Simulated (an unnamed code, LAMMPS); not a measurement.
# A ladder of settings on liquid mixture of diethyl ether and H2O at 340 K (219 atoms)

Aim: see how far forces, energy, pressure and gap of liquid mixture of diethyl ether and H2O at 340 K (219 atoms) move when the settings change, and what each change costs. A setting counts as converged where the r.m.s. difference of forces stays under 1 % of the r.m.s. force.

Method: Kohn-Sham DFT, PBE+D4, PAW (set soft_2), plane waves, in the unnamed code.

## (1) The structure

The cell holds 219 atoms: 36 C, 37 O and 146 H. Its edges and angles: a = 13.532 Å, b = 13.532 Å, c = 13.532 Å, α = 90.0°, β = 90.0°, γ = 90.0°. 9 diethyl ether, 28 H2O placed at random, at 0.785 g/cm³; overlaps pushed apart, then 10 ps at 450 K with MMFF94 bonds, angles, torsions, charges and radii (Halgren, J. Comput. Chem. 17, 490 (1996)) in harmonic and 12-6 forms; SPC/E water (Berendsen, Grigera and Straatsma, J. Phys. Chem. 91, 6269 (1987)). Snapshot after 20 ps at 340 K and fixed volume.

What the set-up can't give: The network of contacts between molecules at the start is that of the classical potential that made the cell, and needn't be the one that DFT or experiment would give. The density was typed from a rule of thumb and may lie off the real one at this temperature. The Brillouin zone is sampled at Γ only, in a cell whose shortest periodic width is 14 Å.

## (2) Making the structure

A classical potential supplies the starting structure, since it reaches far longer times than DFT.

This step: classical MD, MMFF94 bonds, angles, torsions, charges and radii (Halgren, J. Comput. Chem. 17, 490 (1996)) in harmonic and 12-6 forms; SPC/E water (Berendsen, Grigera and Straatsma, J. Phys. Chem. 91, 6269 (1987)) (LAMMPS 22 Jul 2025 - Update 4).

in.lmp

```
# liquid mixture of diethyl ether and H2O
units real
atom_style full
boundary p p p
bond_style harmonic
angle_style harmonic
dihedral_style opls
improper_style harmonic
special_bonds lj 0 0 0.5 coul 0 0 0.75
read_data data.lmp
neigh_modify delay 0 every 1 check yes one 4000
comm_modify cutoff 12.0
timestep 0.5
thermo_style custom step time temp pe press density
thermo_modify norm yes
# push overlapping molecules apart
pair_style soft 2.6
pair_coeff * * 0.0
variable a equal ramp(1,60)
fix ad all adapt 1 pair soft a * * v_a
velocity all create 450 595628 mom yes dist gaussian
fix lim all nve/limit 0.03
fix lan all langevin 450 450 50 595629 zero yes
thermo 1000
run 3000 post no
unfix ad
pair_style lj/cut/coul/long 9.0
pair_modify mix arithmetic tail yes
pair_coeff 1 1 0.0678 3.3680   # C
pair_coeff 2 2 0.0763 3.0430   # O
pair_coeff 3 3 0.0216 2.5400   # H
pair_coeff 4 4 0.1553 3.1660   # O
pair_coeff 5 5 0.0000 1.0000   # H
kspace_style pppm 1.0e-4
# [... 18 lines left out ...]
compute msd all msd com yes
thermo 5000
fix md all nvt temp 340 340 100
run 20000 post no
print "== T340: mean square displacement over the hold $(c_msd[4]:%.2f) A^2"
unfix md
uncompute msd
write_dump all custom T340.dump id type xs ys zs modify sort id
```

Command:

```sh
lmp -in in.lmp -log none -nocite
```

Numbers of over 12 decimals in the logs are rounded to 6 here.

Log:

```text
LAMMPS (22 Jul 2025 - Update 4)
Reading data file ...
  orthogonal box = (0 0 0) to (13.53248 13.53248 13.53248)
  219 atoms
  orthogonal box = (0 0 0) to (13.53248 13.53248 13.53248)
  182 bonds
  253 angles
  216 dihedrals
   Step          Time           Temp          PotEng         Press         Density
         0   0              450            0.047324319    3201.5739      0.78499914
      1000   500            415.14625      1.1197899      16481.152      0.78499914
      2000   1000           387.94512      1.0735794      10384.105      0.78499914
      3000   1500           449.03329      1.0392618      22119.616      0.78499914
PPPM initialization ...
  G vector (1/distance) = 0.2958205
  grid = 8 8 8
  estimated relative force accuracy = 3.6760617e-05
   Step          Time           Temp          PotEng         Press         Density
      3000   1500           449.03329      0.39982071     3773.5407      0.78499914
      3100   1550           449.03329     -1.4711231      1496.2853      0.78499914
      3200   1600           449.03329     -1.7134609      1681.8493      0.78499914
      3300   1650           449.03329     -1.8718142      1942.1733      0.78499914
[... 2 lines left out ...]
  Energy initial, next-to-last, final =
     0.399820713126552  -1.87138685497071  -1.87181417792744
  Force two-norm initial, final = 635.96512 17.355417
  Iterations, force evaluations = 300 600
   Step          Time           Temp          PotEng         Press         Density
         0   0              450           -1.8718142      1953.7607      0.78499914
      1000   500            457.74242     -0.68643084     3143.4428      0.78499914
      2000   1000           423.7876      -0.5307831     -3977.6049      0.78499914
   Step          Time           Temp          PotEng         Press         Density
      2000   1000           486.24051     -0.76258152    -2960.5114      0.78499914
[... 5 lines left out ...]
   Step          Time           Temp          PotEng         Press         Density
[... 4 lines left out ...]
   Step          Time           Temp          PotEng         Press         Density
[... 2 lines left out ...]
     25000   24000          332.26109     -1.0844209      1022.7275      0.78499914
     30000   29000          329.41422     -1.0711007      2501.556       0.78499914
     35000   34000          368.24706     -0.90389118     1126.9849      0.78499914
     37000   36000          349.72742     -0.8615227      5989.5647      0.78499914
== T340: mean square displacement over the hold 24.00 A^2
```

The input also reads data.lmp (atoms, bonds and types; not printed here).

## (3) Plane-wave single point

This run is the reference for what follows, at a cutoff of 420 eV.

input.yaml

```yaml
crystal:
  lattice:
    - [13.53248, 0.0, 0.0]
    - [0.0, 13.53248, 0.0]
    - [0.0, 0.0, 13.53248]
  atoms:
    - { symbol: C, position: [0.15722, 0.26733, 0.64451] }
    - { symbol: C, position: [0.07125, 0.19847, 0.65695] }
    - { symbol: O, position: [0.11044, 0.10438, 0.67778] }
    - { symbol: C, position: [0.03057, 0.04167, 0.7111] }
    - { symbol: C, position: [0.08486, 0.946, 0.73228] }
    - { symbol: H, position: [0.21028, 0.23848, 0.59049] }
    - { symbol: H, position: [0.20169, 0.2735, 0.71351] }
    - { symbol: H, position: [0.13904, 0.34419, 0.61669] }
    - { symbol: H, position: [0.0252, 0.22863, 0.7187] }
    - { symbol: H, position: [0.02228, 0.18701, 0.59751] }
    - { symbol: H, position: [0.00621, 0.07398, 0.78264] }
    - { symbol: H, position: [0.97906, 0.02768, 0.65201] }
    - { symbol: H, position: [0.12429, 0.9179, 0.66341] }
    - { symbol: H, position: [0.14261, 0.96464, 0.7898] }
    - { symbol: H, position: [0.03449, 0.88853, 0.76174] }
    - { symbol: C, position: [0.68896, 0.13672, 0.94671] }
    - { symbol: C, position: [0.74832, 0.12346, 0.03655] }
    - { symbol: O, position: [0.76559, 0.2183, 0.09076] }
    - { symbol: C, position: [0.80827, 0.29577, 0.03656] }
    - { symbol: C, position: [0.86505, 0.36282, 0.11097] }
    - { symbol: H, position: [0.74317, 0.1584, 0.89155] }
    - { symbol: H, position: [0.63373, 0.1908, 0.95717] }
    - { symbol: H, position: [0.64936, 0.06473, 0.931] }
    - { symbol: H, position: [0.71086, 0.07011, 0.0807] }
    - { symbol: H, position: [0.81561, 0.08479, 0.01699] }
    - { symbol: H, position: [0.86883, 0.26728, 0.9944] }
    - { symbol: H, position: [0.76136, 0.34505, 0.99846] }
    - { symbol: H, position: [0.90218, 0.30639, 0.15312] }
    - { symbol: H, position: [0.92391, 0.40213, 0.07268] }
    - { symbol: H, position: [0.81808, 0.41192, 0.14665] }
    - { symbol: C, position: [0.68584, 0.64165, 0.33941] }
    - { symbol: C, position: [0.76293, 0.60497, 0.41273] }
    [... 181 atom lines left out ...]
    - { symbol: O, position: [0.29089, 0.04288, 0.60459] }
    - { symbol: H, position: [0.29076, 0.02003, 0.53432] }
    - { symbol: H, position: [0.24319, 0.09878, 0.61241] }
    - { symbol: O, position: [0.22498, 0.99153, 0.20374] }
    - { symbol: H, position: [0.29382, 0.01366, 0.21896] }
    - { symbol: H, position: [0.22665, 0.94142, 0.14945] }
kpoints:
  mp_grid: { grid: [1, 1, 1] }
hamiltonian:
  xc: pbe
  dispersion: d4
scf:
  occupations: { method: gaussian, width: 0.05 }
output:
  forces: true
  stress: true
  populations: intrinsic
  dos:
    method: { smearing: { sigma: 0.1 } }
    de: 0.1
    projected: { site_lists: { C: [C], H: [H], O: [O] } }
  eigenvalues: true
  write_density: true
  write_potential: true
  volumetric_format: npy
  elf: true
```

Command:

```sh
dft run input.yaml --threads 8 --pin off --max-ram 15872MiB --backend cpu --events-out ev --progress --plain --runs-dir out
```

Log:

```text
Engine: dft, x86_64-unknown-linux-gnu
Pseudopotentials: kind: paw
Pseudopotential: C, paw, valence charge 4, recommended cutoff 420 eV (normal), C.paw
Pseudopotential: O, paw, valence charge 6, recommended cutoff 420 eV (normal), O.paw
Pseudopotential: H, paw, valence charge 1, recommended cutoff 420 eV (normal), H.paw
Functional definition: PBE
  parameter kappa = 0.804
  parameter beta = 0.066725
  exchange = pbe_x(kappa = kappa, mu = beta*pi^2/3)
  correlation = pbe_c(beta = beta)
Crystal: 219 atoms, lattice volume = 2478.176 Å³
Basis set: ecut = 420 eV, 48489 PW (Γ), exchange–correlation on 192×192×192 points (8 copies of the dense FFT grid, shifted against one another)
Bands: 475, of which v1, the nominal top of the filled ones, is band 256 counted from 1 (255 counted from 0)
Symmetry: 1 space group operations
Space group: P1 (ITA 1), of the structure as read, at distance tolerance 1.4e-4 Å
k-points: 1
Non-local potential: C, projectors of the file, l = 0: 2, l = 1: 2, l = 2: 1
Non-local potential: O, projectors of the file, l = 0: 2, l = 1: 2, l = 2: 1
Non-local potential: H, projectors of the file, l = 0: 2, l = 1: 1
PAW form: soft (Blöchl's): semilocal exchange-correlation on the pseudo side does not see the compensation charge
PAW one-centre angular grid: C, 110 points (default); XC on 64 Gauss nodes
PAW one-centre angular grid: O, 110 points (default); XC on 64 Gauss nodes
PAW one-centre angular grid: H, 110 points (default); XC on 64 Gauss nodes
Initial density: superposition of atomic densities (neutral atoms: chi_scale 0, normalization atom), corrected by the library's trained network
Initial wavefunctions: pseudopotential atomic-orbital guess
Functional: x = pbe(κ = 0.804, μ = 0.219515), c = pbe(β = 0.066725)
SCF iter   1: F=—  HF=-32368.988743 eV  |F-HF|=—  |Δ(HF+E_count)|=         —  Δρ=4.01e-3  dr2=7.89e-1  ethr=1.77e-3  ⟨swp⟩=6.0  Hψ=2230  notcnv=0  defer=75
preconditioner: auto → Resta (q_TF=auto, 2.098 Å⁻¹)  ε∞=2.1  [insulator: Δε(μ)=4.407 eV  Ē_g=16.034 eV  σ=0.050 eV  W_gap=1.00  n_scr=388 (ndim 8)  ℏωp=16.7 eV  f_vac=0.320  D(μ)=0.00/eV (n_scr^D=0)  ε∞_Penn≈2.1]
SCF iter   2: F=—  HF=-32368.787262 eV  |F-HF|=—  |Δ(HF+E_count)|=   2.01e-1  Δρ=2.08e-3  dr2=1.88e-1  ethr=1.54e-4  ⟨swp⟩=2.0  Hψ=602  notcnv=0  defer=212
SCF iter   3: F=—  HF=-32368.751214 eV  |F-HF|=—  |Δ(HF+E_count)|=   3.60e-2  Δρ=1.12e-3  dr2=4.55e-2  ethr=3.67e-5  ⟨swp⟩=2.0  Hψ=526  notcnv=0  defer=212
SCF iter   4: F=—  HF=-32368.743215 eV  |F-HF|=—  |Δ(HF+E_count)|=   8.00e-3  Δρ=4.97e-4  dr2=6.75e-3  ethr=8.88e-6  ⟨swp⟩=2.0  Hψ=810  notcnv=0  defer=212
SCF iter   5: F=—  HF=-32368.742093 eV  |F-HF|=—  |Δ(HF+E_count)|=   1.12e-3  Δρ=1.54e-4  dr2=6.73e-4  ethr=1.32e-6  ⟨swp⟩=2.0  Hψ=526  notcnv=0  defer=212
SCF iter   6: F=—  HF=-32368.742012 eV  |F-HF|=—  |Δ(HF+E_count)|=   8.10e-5  Δρ=6.31e-5  dr2=8.41e-5  ethr=1.31e-7  ⟨swp⟩=2.0  Hψ=526  notcnv=0  defer=212
SCF iter   7: F=—  HF=-32368.742162 eV  |F-HF|=—  |Δ(HF+E_count)|=   1.50e-4  Δρ=2.46e-5  dr2=1.40e-5  ethr=1.64e-8  ⟨swp⟩=2.0  Hψ=518  notcnv=0  defer=212
SCF iter   8: F=—  HF=-32368.742160 eV  |F-HF|=—  |Δ(HF+E_count)|=   2.18e-6  Δρ=6.04e-6  dr2=1.25e-6  ethr=2.73e-9  ⟨swp⟩=2.0  Hψ=515  notcnv=0  defer=212
SCF iter   9: F=—  HF=-32368.742160 eV  |F-HF|=—  |Δ(HF+E_count)|=   1.38e-8  Δρ=3.27e-6  dr2=2.68e-7  ethr=2.45e-10  ⟨swp⟩=2.0  Hψ=519  notcnv=0  defer=212
SCF iter  10: F=-32368.742160 eV  HF=-32368.742160 eV  |F-HF|=6.05e-9  |Δ(HF+E_count)|=   1.32e-8  Δρ=1.01e-6  dr2=3.09e-8  ethr=1.95e-11  ⟨swp⟩=21.0  Hψ=4233  notcnv=0
SCF 1 converged in 10 iterations: F = -32368.742160 eV  dr2 = 3.09e-8
  greatest PAW one-centre occupation: 0.866 electrons in one spin orbital (limit 2), on the O atom at site 77 (counted from 0), in its partial waves of l = 0
WARN: The input density's exchange-correlation potential varies sharply where the density is thin. Do not read a vacuum level from v_tot or v_xc, or from such a field of the output density. On a cell that repeats whose density bears no net charge and no dipole along the vacuum's axis use v_es (v_loc + v_h of the components); [...]
SCF converged after 10 iterations
Free energy (F): -32368.742160 eV
Harris-Foulkes:  -32368.742160 eV  (|F-HF|=6.05e-9)
Internal energy: -32368.742160 eV  (E = F + TS)
E sigma→0 (E₀):  -32368.742160 eV
Fermi energy:    0.057794 eV
--- Per-component energies (eV) ---
  E_band       = -4722.073324
  E_kinetic    = 11805.821398
  E_local      = -44519.261291  (includes V_loc(G=0)·N_el)
  E_nonlocal   = 3007.216067
  E_hartree    = 16983.346885
  E_xc         = -5754.896226
  E_vxc        = -7292.027993  (∫ρ·V_xc dr)
  E_paw        = -9526.281857  (= ΣΔE_a)
  E_vpaw       = -1690.404004  (= ΣTr[D̂ρ^β])
  E_aug_tail   = -0.097969  (compensation charges beyond the density's cutoff)
  E_ewald      = -4357.793550
  E_disp       = -6.795615  (pairwise vdW)
  E_smearing   = -0.000000  (= −TS)
  E_closure    = 0.000000  (closes the sum)
  Σ components = -32368.742160   (vs F -32368.742160, Δ=0.00e0)
--- Forces (eV/Å), atoms counted from 1 ---
  atom   1  C      0.74807937     1.23296777    -0.55205807
  atom   2  C      0.49756579     0.92831850     1.46036477
  atom   3  O     -0.81300484     0.03812236     0.54215431
  atom   4  C      2.60232947    -0.69948412     0.71235929
  atom   5  C      0.79677819    -0.56845367     0.26455102
  atom   6  H      0.00028326    -0.09042789    -0.30728641
  atom   7  H     -0.49912019     0.03397185    -0.25889394
  atom   8  H     -0.07485147    -0.96884831     0.50359187
  atom   9  H      0.09228820    -0.38431382    -0.03417385
  atom  10  H     -0.88804670     0.51039441    -1.63760888
  atom  11  H     -0.77327184    -0.15089680    -0.59596295
  atom  12  H     -1.01472487     0.48311294    -0.26590347
  atom  13  H     -0.63035145     0.34656829     1.03920273
  atom  14  H     -0.55773209    -0.55628196    -0.65060931
[...]
atom 218  H     -0.76103900    -0.61979453    -0.74948726
  atom 219  H      0.64371694     0.53220228     0.74316565
  max |Σ_I F_I| component: 2.71e-5 eV/Å
--- Stress (GPa, compression-positive) ---
        0.586433      -0.391197      -0.238573
       -0.391197       0.602827      -0.576415
       -0.238573      -0.576415       0.622100
  P = ⅓ Tr σ = 0.6038 GPa (6.038 kbar)
--- Band table (eV) ---
  k-point 0: bands = ["-23.7628", "-23.2588", "-23.1897", "-22.8945", [... 459 levels ...], "10.0149", "10.0293", "10.0722", "10.0896", "10.1177", "10.1450", "10.1747", "10.2125", "10.2341", "10.2426", "10.2685", "10.2806"]
--- intrinsic populations: 219 sites ---
  site symbol       q [e]
     0      C      4.5070
     1      C      4.1172
     2      O      6.3900
[...]
218      H      0.6299
  spilling = -0.000000 (of n_electrons = 512.000000)
```

Run time: 9.7 s. Hardware: 8 threads of AMD EPYC 9R45, shared host; peak memory 3.5 GiB; 71 s of CPU time.

Reading the cycles: dr2 is the Hartree energy of the density residual (eV), the measure of convergence; HF is the Harris–Foulkes estimate of the energy, which meets the free energy F at convergence.

The program notes that the exchange-correlation potential is rough where the density is thin.

Read from the output:

| Quantity | Value |
| --- | --- |
| free energy | -32368.7422 eV |
| free energy per atom | -147.8025 eV/atom |
| SCF cycles | 10 |
| pressure | 0.6038 GPa |
| r.m.s. force component | 0.8541 eV/Å |
| longest force | 4.579 eV/Å |
| Fermi energy | 0.05779 eV |
| gap (highest filled to lowest empty level) | 3.8 eV |

The r.m.s. force component of 0.85 eV/Å and the pressure of 0.60 GPa set the scale for the differences below.

## (4) Support functions high

The cell is solved in localised support functions. Besides, the program derives a nominal cutoff of 631 eV for this run, against the reference's 420.

This step: Kohn-Sham DFT, PBE+D4, PAW (set soft_2), localised support functions (high) (unnamed code).

input.yaml, the sections that differ from step 3:

```yaml
scf:
  occupations: { method: gaussian, width: 0.05 }
  eigensolver: { kind: { support_functions: { accuracy: high } } }
  max_iter: 150
output:
  forces: true
  stress: true
  populations: true
  dos:
    method: { smearing: { sigma: 0.1 } }
    de: 0.1
    projected: { site_lists: { C: [C], H: [H], O: [O] } }
  eigenvalues: true
# crystal, kpoints, hamiltonian: as in step 3
```

Log:

```text
Warning: scf.eigensolver.kind.support_functions: disabling space-group detection — the functions' gradient is summed over unrotated k-points, so no spatial operation reduces the k-mesh or symmetrises the density; time reversal is kept, so that k and −k are solved as one point where they differ and the mesh holds both, and exact exchange and, on two spinor components, a DFT+U term hold to it where the run has them: [...]
Warning: basis.ecutwfc = 631 eV, auto-derived: no grid that the accuracy of the support functions lays serves the files at the lower one that their records recommend; a deck with other species or settings can derive another value
settings of this run that can trade accuracy for cost: scf.eigensolver.kind.support_functions [...]
[...]
Crystal: 219 atoms, lattice volume = 2478.176 Å³
Basis set: ecut = 631 eV, 88959 PW (Γ), exchange–correlation on 256×256×256 points (8 copies of the dense FFT grid, shifted against one another)
Bands: 308, of which v1, the nominal top of the filled ones, is band 256 counted from 1 (255 counted from 0)
Symmetry: 1 space group operations
k-points: 1
[...]
SCF iter   1: F=—  HF=-32424.175960 eV  |F-HF|=—  |Δ(HF+E_count)|=         —  Δρ=1.06e-1  dr2=2.88e2  ethr=1.00e-1
[...]
SCF iter  19: F=—  HF=-32369.728799 eV  |F-HF|=—  |Δ(HF+E_count)|=   2.79e-4  Δρ=7.09e-7  dr2=2.39e-8  ethr=1.05e-11  κ⁻¹=3.3e-1(r=2)
SCF iter  20: F=-32369.729014 eV  HF=-32369.729014 eV  |F-HF|=4.31e-9  |Δ(HF+E_count)|=   2.15e-4  Δρ=2.48e-7  dr2=3.93e-9  ethr=4.67e-12
SCF 1 converged in 20 iterations: F = -32369.732068 eV  dr2 = 3.93e-9
[...]
output.dos: on the support functions the solved levels are converged up to 4.533 eV from the Fermi level, so that the curves end at 3.982 eV, below the run's highest bands: a larger scf.n_extra_bands or scf.max_iter (beside forces or a stress its default or more) can extend them
SCF converged after 20 iterations
Stability not checked: this state was not tested for a lower state beside it, because the mixer in use, unlike msr1, does not test its closes by its own steps (another_mixer; see scf.mixing.algorithm and scf.lower_state_search)
Free energy (F): -32369.732068 eV
[...]
Internal energy: -32369.732068 eV  (E = F + TS)
E sigma→0 (E₀):  -32369.732068 eV
Fermi energy:    0.057023 eV
[...]
Σ components = -32369.732068   (vs F -32369.732068, Δ=0.00e0)
--- Forces (eV/Å), atoms counted from 1 ---
  atom   1  C      0.75892973     1.23960418    -0.55403731
  atom   2  C      0.48511647     0.92767337     1.46011614
  atom   3  O     -0.81467869     0.03919112     0.54164691
  atom   4  C      2.59272945    -0.69460724     0.71208236
[...]
atom 219  H      0.64518059     0.54481726     0.75714421
  max |Σ_I F_I| component: 2.20e-3 eV/Å
--- Stress (GPa, compression-positive) ---
        0.540665      -0.387786      -0.235728
       -0.387786       0.555785      -0.575448
       -0.235728      -0.575449       0.570728
  P = ⅓ Tr σ = 0.5557 GPa (5.557 kbar)
--- Band table (eV) ---
[...]
--- Löwdin populations: 219 sites ---
  site symbol       q [e]
     0      C      4.4424
     1      C      4.0537
     2      O      6.3405
[...]
218      H      0.6218
  spilling = 0.012998 (of n_electrons = 512.000000)
[...]
```

Elapsed: 2.7 min, on 8 threads; peak memory 13 GiB.

The program notes that the band table was not solved further than the SCF left it and it switched symmetry off.

Keys that differ from the reference: support_functions.accuracy = "high" and scf.max_iter = 150.

Forces differ from the reference by 9.1 meV/Å r.m.s., 1.1 % of their size, over a tolerance of 1 %; the energy by -4.5 meV/atom and the pressure by -0.048 GPa. It took 2.7 min and 20 cycles; the reference's time can't be set against it, since the two runs asked for unlike analyses.

(Part 1 of 3 ends here.)

[Logs are printed without paths, hosts, clocks, repeated set-up lines and the standing remarks that a program may print on its own settings, such as how far it seeks lower states.]

[Hosts, paths, dates, database ids (printed as entryN), source tags and the programs' standing remarks are cut or masked in the printed files.]

[The MMFF94 radii named for the starting cell were scaled by 0.96; in molecules described by MMFF94, hydrogen bound to N, O or S took a small fixed 12-6 site in their place.]
